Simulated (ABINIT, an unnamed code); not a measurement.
# GeS2 (P4_2/nmc): G0W0 on several meshes in ABINIT, part 2 of 2

How does the mesh move the gap of GeS2 (P4_2/nmc)?

ABINIT 10.8.3; LDA and many-body steps on it, plane waves. Known limits of the many-body steps: not at the basis limit; no spin-orbit coupling; coarse k mesh.

So far. Step 4 (4×4×1): The gap on the mesh goes from 0.90 eV to 2.51 eV, a correction of +1.61 eV. Step 5 (Empty states on the mesh, 2×2×1 mesh, 148 bands): On this mesh the gap is 0.897 eV.

**7. 2×2×1**

This step: G0W0 on LDA, plane waves, norm-conserving pseudopotentials.

Input file run.abi:

```
acell 3*1.0 Angstrom
rprim 
  3.487349550000 0.000000000000 0.000000000000
  0.000000000000 3.487349550000 0.000000000000
  0.000000000000 0.000000000000 11.380426210000
ntypat 2
znucl 32 16
natom 6
typat 1 1 2 2 2 2
xred 
  0.000000000000 0.000000000000 0.500000000000
  0.500000000000 0.500000000000 -0.000000000000
  0.000000000000 0.500000000000 0.876543660000
  0.000000000000 0.500000000000 0.376543660000
  0.500000000000 0.000000000000 0.623456340000
  0.500000000000 0.000000000000 0.123456340000
pp_dirpath "pseudos"
pseudos "Ge.upf, S.upf"
ecut 56
ngkpt 2 2 1
nshiftk 1
shiftk 0 0 0
kptopt 1
chksymbreak 0
istwfk *1
occopt 1
irdwfk 1
optdriver 4
nband 136
gwcalctyp 0
ecutsigx 56
symsigma 1
nkptgw 2
kptgw 
  0.5000000000 0.0000000000 0.0000000000
  0.0000000000 0.0000000000 0.0000000000
bdgw 
  33 36
  33 36
ecuteps 5.2
irdscr 1
ppmodel 1
indata_prefix "in"
outdata_prefix "out"
tmpdata_prefix "tmp"
```

The run is started by

```
OMP_NUM_THREADS=1 mpirun -n 4 abinit run.abi > log
```

Numbers of over 12 decimals in the logs are rounded to 6 here.

Log:

```text
.Version 10.8.3 of ABINIT. v10.8.2 released Aug 2026.

 Symmetries : space group P4_2/n m c (#137); Bravais tP (primitive tetrag.)
[... echo of the input left out ...]
== DATASET  1 ==================================================================
-   mpi_nproc: 4, omp_nthreads: 1 (-1 if OMP is not activated)

--- !DatasetInfo
iteration_state: {dtset: 1, }
dimensions: {natom: 6, nkpt: 3, mband: 136, nsppol: 1, nspinor: 1, nspden: 1, mpw: 18784, }
cutoff_energies: {ecut:  56.0, pawecutdg:  -1.0, }
electrons: {nelect:   6.80000000E+01, charge:   0.00000000E+00, occopt:   1.00000000E+00, tsmear:   1.00000000E-02, }

 SIGMA: Calculation of the GW corrections

 Based on a program developped by R.W. Godby, V. Olevano, G. Onida, and L. Reining.
 Incorporated in ABINIT by V. Olevano, G.-M. Rignanese, and M. Torrent.
.Using double precision arithmetic ; gwpc =  8

[... cell and pseudopotentials left out ...]
--------------------------------------------------------------------------------

 ==== K-mesh for the wavefunctions ====
 Number of points in the irreducible wedge :     3
[... list of points left out ...]
 Together with 16 symmetry operations and time-reversal symmetry
 yields     4 points in the full Brillouin Zone.

 ==== Q-mesh for screening function ====
 Number of points in the irreducible wedge :     3
[... list of points left out ...]
 Together with 16 symmetry operations and time-reversal symmetry
 yields     4 points in the full Brillouin Zone.

 vcoul_init : cutoff-mode = AUXILIARY_FUNCTION
 q-points for optical limit:   1
     1)      0.000010    0.000020    0.000030
 setmesh: FFT mesh size selected  =    48x   48x  150
          total number of points  =       345600

 Number of electrons calculated from density =   68.0000; Expected =   68.0000
[...]
number of omega for Sigma on real axis              0
 max omega for Sigma on real axis  [eV]           0.00
 zcut for avoiding poles [eV]                     0.10

 EPSILON^-1 parameters (SCR file):
 dimension of the eps^-1 matrix on file            547
 dimension of the eps^-1 matrix used               547
 number of plane-waves for wavefunctions         18657
 number of bands                                   136
 number of q-points in IBZ                           3
 number of frequencies                               2
 number of real frequencies                          1
 number of imag frequencies                          1

 matrix elements of self-energy operator (all in [eV])

 Perturbative Calculation

--- !SelfEnergy_ee
iteration_state: {dtset: 1, }
kpoint     : [   0.500,    0.000,    0.000, ]
spin       : 1
KS_gap     :    1.478
QP_gap     :    3.155
Delta_QP_KS:    1.677
data: !SigmaeeData |
     Band     E0 <VxcDFT>   SigX SigC(E0)      Z dSigC/dE  Sig(E)    E-E0       E
       33   3.242 -13.305 -17.655   3.314   0.758  -0.319 -14.090  -0.785   2.457
       34   3.242 -13.305 -17.655   3.314   0.758  -0.319 -14.090  -0.785   2.457
       35   4.720 -13.208  -8.112  -3.953   0.781  -0.280 -12.315   0.892   5.612
[...]
--- !SelfEnergy_ee
iteration_state: {dtset: 1, }
kpoint     : [   0.000,    0.000,    0.000, ]
spin       : 1
KS_gap     :    1.151
QP_gap     :    2.759
Delta_QP_KS:    1.608
data: !SigmaeeData |
     Band     E0 <VxcDFT>   SigX SigC(E0)      Z dSigC/dE  Sig(E)    E-E0       E
[...]
35   4.139 -13.056  -7.998  -3.921   0.782  -0.279 -12.167   0.889   5.027
       36   4.923 -11.480  -6.128  -4.290   0.794  -0.259 -10.636   0.843   5.766

== END DATASET(S) ==============================================================
================================================================================

 -outvars: echo values of variables after computation  --------
           etotal      0.0000000000E+00
            nband         136
             nkpt           3
          spgroup         137
 [... the other variables as echoed above ...]

 Calculation completed.
```

Numbers from this step:

- G0W0 gap on the points computed: 2.570 eV
- starting gap on the mesh: 0.8966 eV
- k of the valence top: 0.5, 0, 0
- k of the conduction bottom: 0, 0, 0
- Z at the valence top: 0.758
- Z at the conduction bottom: 0.782
- least direct G0W0 gap on the computed points: 2.758 eV

Against G0W0 in ABINIT (4×4×1 mesh, 136 bands, screening to 141.5 eV, Godby-Needs plasmon pole), the gap moves by +0.061 eV.

**8. Empty states on the mesh, 4×4×2 mesh, 148 bands**

This step: DFT, LDA, plane waves, norm-conserving pseudopotentials.

Edit run.abi of step 7 so:

```diff
@@ -19,3 +19,3 @@
 ecut 56
-ngkpt 2 2 1
+ngkpt 4 4 2
 nshiftk 1
@@ -24,20 +24,10 @@
 chksymbreak 0
+iscf -2
+irdden 1
 istwfk *1
-occopt 1
-irdwfk 1
-optdriver 4
-nband 136
-gwcalctyp 0
-ecutsigx 56
-symsigma 1
-nkptgw 2
-kptgw 
-  0.5000000000 0.0000000000 0.0000000000
-  0.0000000000 0.0000000000 0.0000000000
-bdgw 
-  33 36
-  33 36
-ecuteps 5.2
-irdscr 1
-ppmodel 1
+nband 148
+nbdbuf 12
+tolwfr 1e-09
+nstep 60
+prtvol 0
 indata_prefix "in"
```

Log:

```text
.Version 10.8.3 of ABINIT. v10.8.2 released Aug 2026.

 Symmetries : space group P4_2/n m c (#137); Bravais tP (primitive tetrag.)
[... echo of the input left out ...]
== DATASET  1 ==================================================================
-   mpi_nproc: 4, omp_nthreads: 1 (-1 if OMP is not activated)

--- !DatasetInfo
iteration_state: {dtset: 1, }
dimensions: {natom: 6, nkpt: 12, mband: 148, nsppol: 1, nspinor: 1, nspden: 1, mpw: 18784, }
cutoff_energies: {ecut:  56.0, pawecutdg:  -1.0, }
[...]
1.58536    1.60957    1.61628    1.62297    1.62297    1.62624    1.64533    1.64533
   1.67992    1.69874    1.71168    1.72212    1.72212    1.74450    1.74513    1.76114
   1.76117    1.76414    1.79208    1.80540
 prteigrs : prtvol=0 or 1, do not print more k-points.

== END DATASET(S) ==============================================================
================================================================================

 -outvars: echo values of variables after computation  --------
            nband         148
             nkpt          12
          spgroup         137
 [... the other variables as echoed above ...]

 Calculation completed.
```

This step gave:

```yaml
gap: 0.8966 eV
k_of_the_valence_top: 0.5, 0, 0
k_of_the_conduction_bottom: 0, 0, 0
least_direct_gap: 1.150 eV
k_points_computed: 12
lowest_point_of_the_top_converged_band_above_the_valence_top: 39.01 eV
```

On this mesh the gap is 0.897 eV.

**9. Screening, 4×4×2 mesh, 136 bands, screening to 141.5 eV**

This step: RPA screening on LDA, plane waves, norm-conserving pseudopotentials.

Edit run.abi of step 8 so:

```diff
@@ -24,10 +24,11 @@
 chksymbreak 0
-iscf -2
-irdden 1
 istwfk *1
-nband 148
-nbdbuf 12
-tolwfr 1e-09
-nstep 60
-prtvol 0
+occopt 1
+irdwfk 1
+optdriver 3
+nband 136
+ecuteps 5.2
+inclvkb 2
+awtr 1
+symchi 1
 indata_prefix "in"
```

Log:

```text
.Version 10.8.3 of ABINIT. v10.8.2 released Aug 2026.

 Symmetries : space group P4_2/n m c (#137); Bravais tP (primitive tetrag.)
[... echo of the input left out ...]
== DATASET  1 ==================================================================
-   mpi_nproc: 4, omp_nthreads: 1 (-1 if OMP is not activated)

--- !DatasetInfo
iteration_state: {dtset: 1, }
dimensions: {natom: 6, nkpt: 12, mband: 136, nsppol: 1, nspinor: 1, nspden: 1, mpw: 18784, }
cutoff_energies: {ecut:  56.0, pawecutdg:  -1.0, }
[...]
--------------------------------------------------------------------------------
[... chi0 elements left out ...]
 For q-point:  0.000010 0.000020 0.000030
  dielectric constant =   7.8008
  dielectric constant without local fields =   9.1540

  Average fulfillment of the sum rule on Im[epsilon] for q-point    1 :     40.44  [%]
[... wings left out ...]
  q-point number  2        q = ( 0.250000, 0.000000, 0.000000) [r.l.u.]
--------------------------------------------------------------------------------
[... chi0 elements left out ...]
  Average fulfillment of the sum rule on Im[epsilon] for q-point    2 :     41.43  [%]

 [... 10 further q-points ...]
```

This step gave:

```
ε∞ with local fields, on this mesh, along the program's q direction : 7.801
the same without local fields                                       : 9.154
plasma frequency                                                    : 26.03 eV
plane waves in the screening matrix                                 : 547
```

**10. 4×4×2**

This step: G0W0 on LDA, plane waves, norm-conserving pseudopotentials.

Edit run.abi of step 9 so:

```diff
@@ -27,8 +27,17 @@
 irdwfk 1
-optdriver 3
+optdriver 4
 nband 136
+gwcalctyp 0
+ecutsigx 56
+symsigma 1
+nkptgw 2
+kptgw 
+  0.5000000000 0.0000000000 0.0000000000
+  0.0000000000 0.0000000000 0.0000000000
+bdgw 
+  33 36
+  33 36
 ecuteps 5.2
-inclvkb 2
-awtr 1
-symchi 1
+irdscr 1
+ppmodel 1
 indata_prefix "in"
```

Log:

```text
.Version 10.8.3 of ABINIT. v10.8.2 released Aug 2026.

 Symmetries : space group P4_2/n m c (#137); Bravais tP (primitive tetrag.)
[... echo of the input left out ...]
== DATASET  1 ==================================================================
-   mpi_nproc: 4, omp_nthreads: 1 (-1 if OMP is not activated)

--- !DatasetInfo
iteration_state: {dtset: 1, }
dimensions: {natom: 6, nkpt: 12, mband: 136, nsppol: 1, nspinor: 1, nspden: 1, mpw: 18784, }
cutoff_energies: {ecut:  56.0, pawecutdg:  -1.0, }
[...]
Band     E0 <VxcDFT>   SigX SigC(E0)      Z dSigC/dE  Sig(E)    E-E0       E
[...]
35   4.139 -13.113  -8.722  -2.952   0.801  -0.248 -11.960   1.153   5.292
       36   4.923 -11.570  -6.816  -3.365   0.815  -0.227 -10.439   1.131   6.054

== END DATASET(S) ==============================================================
================================================================================

 -outvars: echo values of variables after computation  --------
           etotal      0.0000000000E+00
            nband         136
             nkpt          12
          spgroup         137
 [... the other variables as echoed above ...]

 Calculation completed.
```

This step gave:

| Property | Result |
| --- | --- |
| G0W0 gap on the points computed | 2.579 eV |
| starting gap on the mesh | 0.8966 eV |
| k of the valence top | 0.5, 0, 0 |
| k of the conduction bottom | 0, 0, 0 |
| least direct G0W0 gap on the computed points | 2.787 eV |

Against G0W0 in ABINIT (4×4×1 mesh, 136 bands, screening to 141.5 eV, Godby-Needs plasmon pole), the gap moves by +0.070 eV.

**11. Side by side**

| run | mesh | bands | screening cutoff (eV) | DFT gap (eV) | gap on the mesh (eV) | direct (eV) | ε∞ used |
| --- | --- | --- | --- | --- | --- | --- | --- |
| 4×4×1 | 4×4×1 | 136 | 141.5 | 0.897 | 2.509 | 2.716 | 8.51 |
| 2×2×1 | 2×2×1 | 136 | 141.5 | 0.897 | 2.570 | 2.758 | 15.79 |
| 4×4×2 | 4×4×2 | 136 | 141.5 | 0.897 | 2.579 | 2.787 | 7.80 |

**12. Outcome**

```json
{
 "4×4×1": "2.509 eV",
 "2×2×1": "2.570 eV",
 "4×4×2": "2.579 eV",
 "known limits": "not at the basis limit; no spin-orbit coupling; coarse k mesh"
}
```

In words: 2×2×1: +0.061 eV against 4×4×1. 4×4×2: +0.070 eV against 4×4×1. Bands and cutoff are finite, so the gap is not at the basis limit. The miss can reach some tenths of an eV and take either sign; the mesh is an error of its own. In the G0W0 runs levels were corrected at 2 k points alone, so a gap called «on the mesh» is the least over those, and an edge elsewhere would be missed. The 4×4×1 mesh is coarse for this cell, which bears on the long-range parts of exchange and screening. The many-body steps are scalar-relativistic: spin-orbit coupling is not in them.

[Paths, hosts, dates, memory and timing lines, banners, echoed tables and standing remarks are left out of the program output.]

[Logs are printed without paths, hosts, clocks, repeated set-up lines and the standing remarks that a program may print on its own settings, such as how far it seeks lower states.]

[Runs of the session that timed out or met a known fault of the program may be left out.]

[Hosts, paths, dates, database ids (printed as entryN), source tags and the programs' standing remarks are cut or masked in the printed files.]

[G0W0 gaps are taken among the corrected bands and points alone; a level outside them can change the order at an edge.]

[Where the unnamed code stands beside ABINIT at settings called matched, ABINIT's density can come from a denser mesh and the files from another edition; pairs whose starting gaps differed by over 0.03 eV were left out, so agreement reads better than it is.]
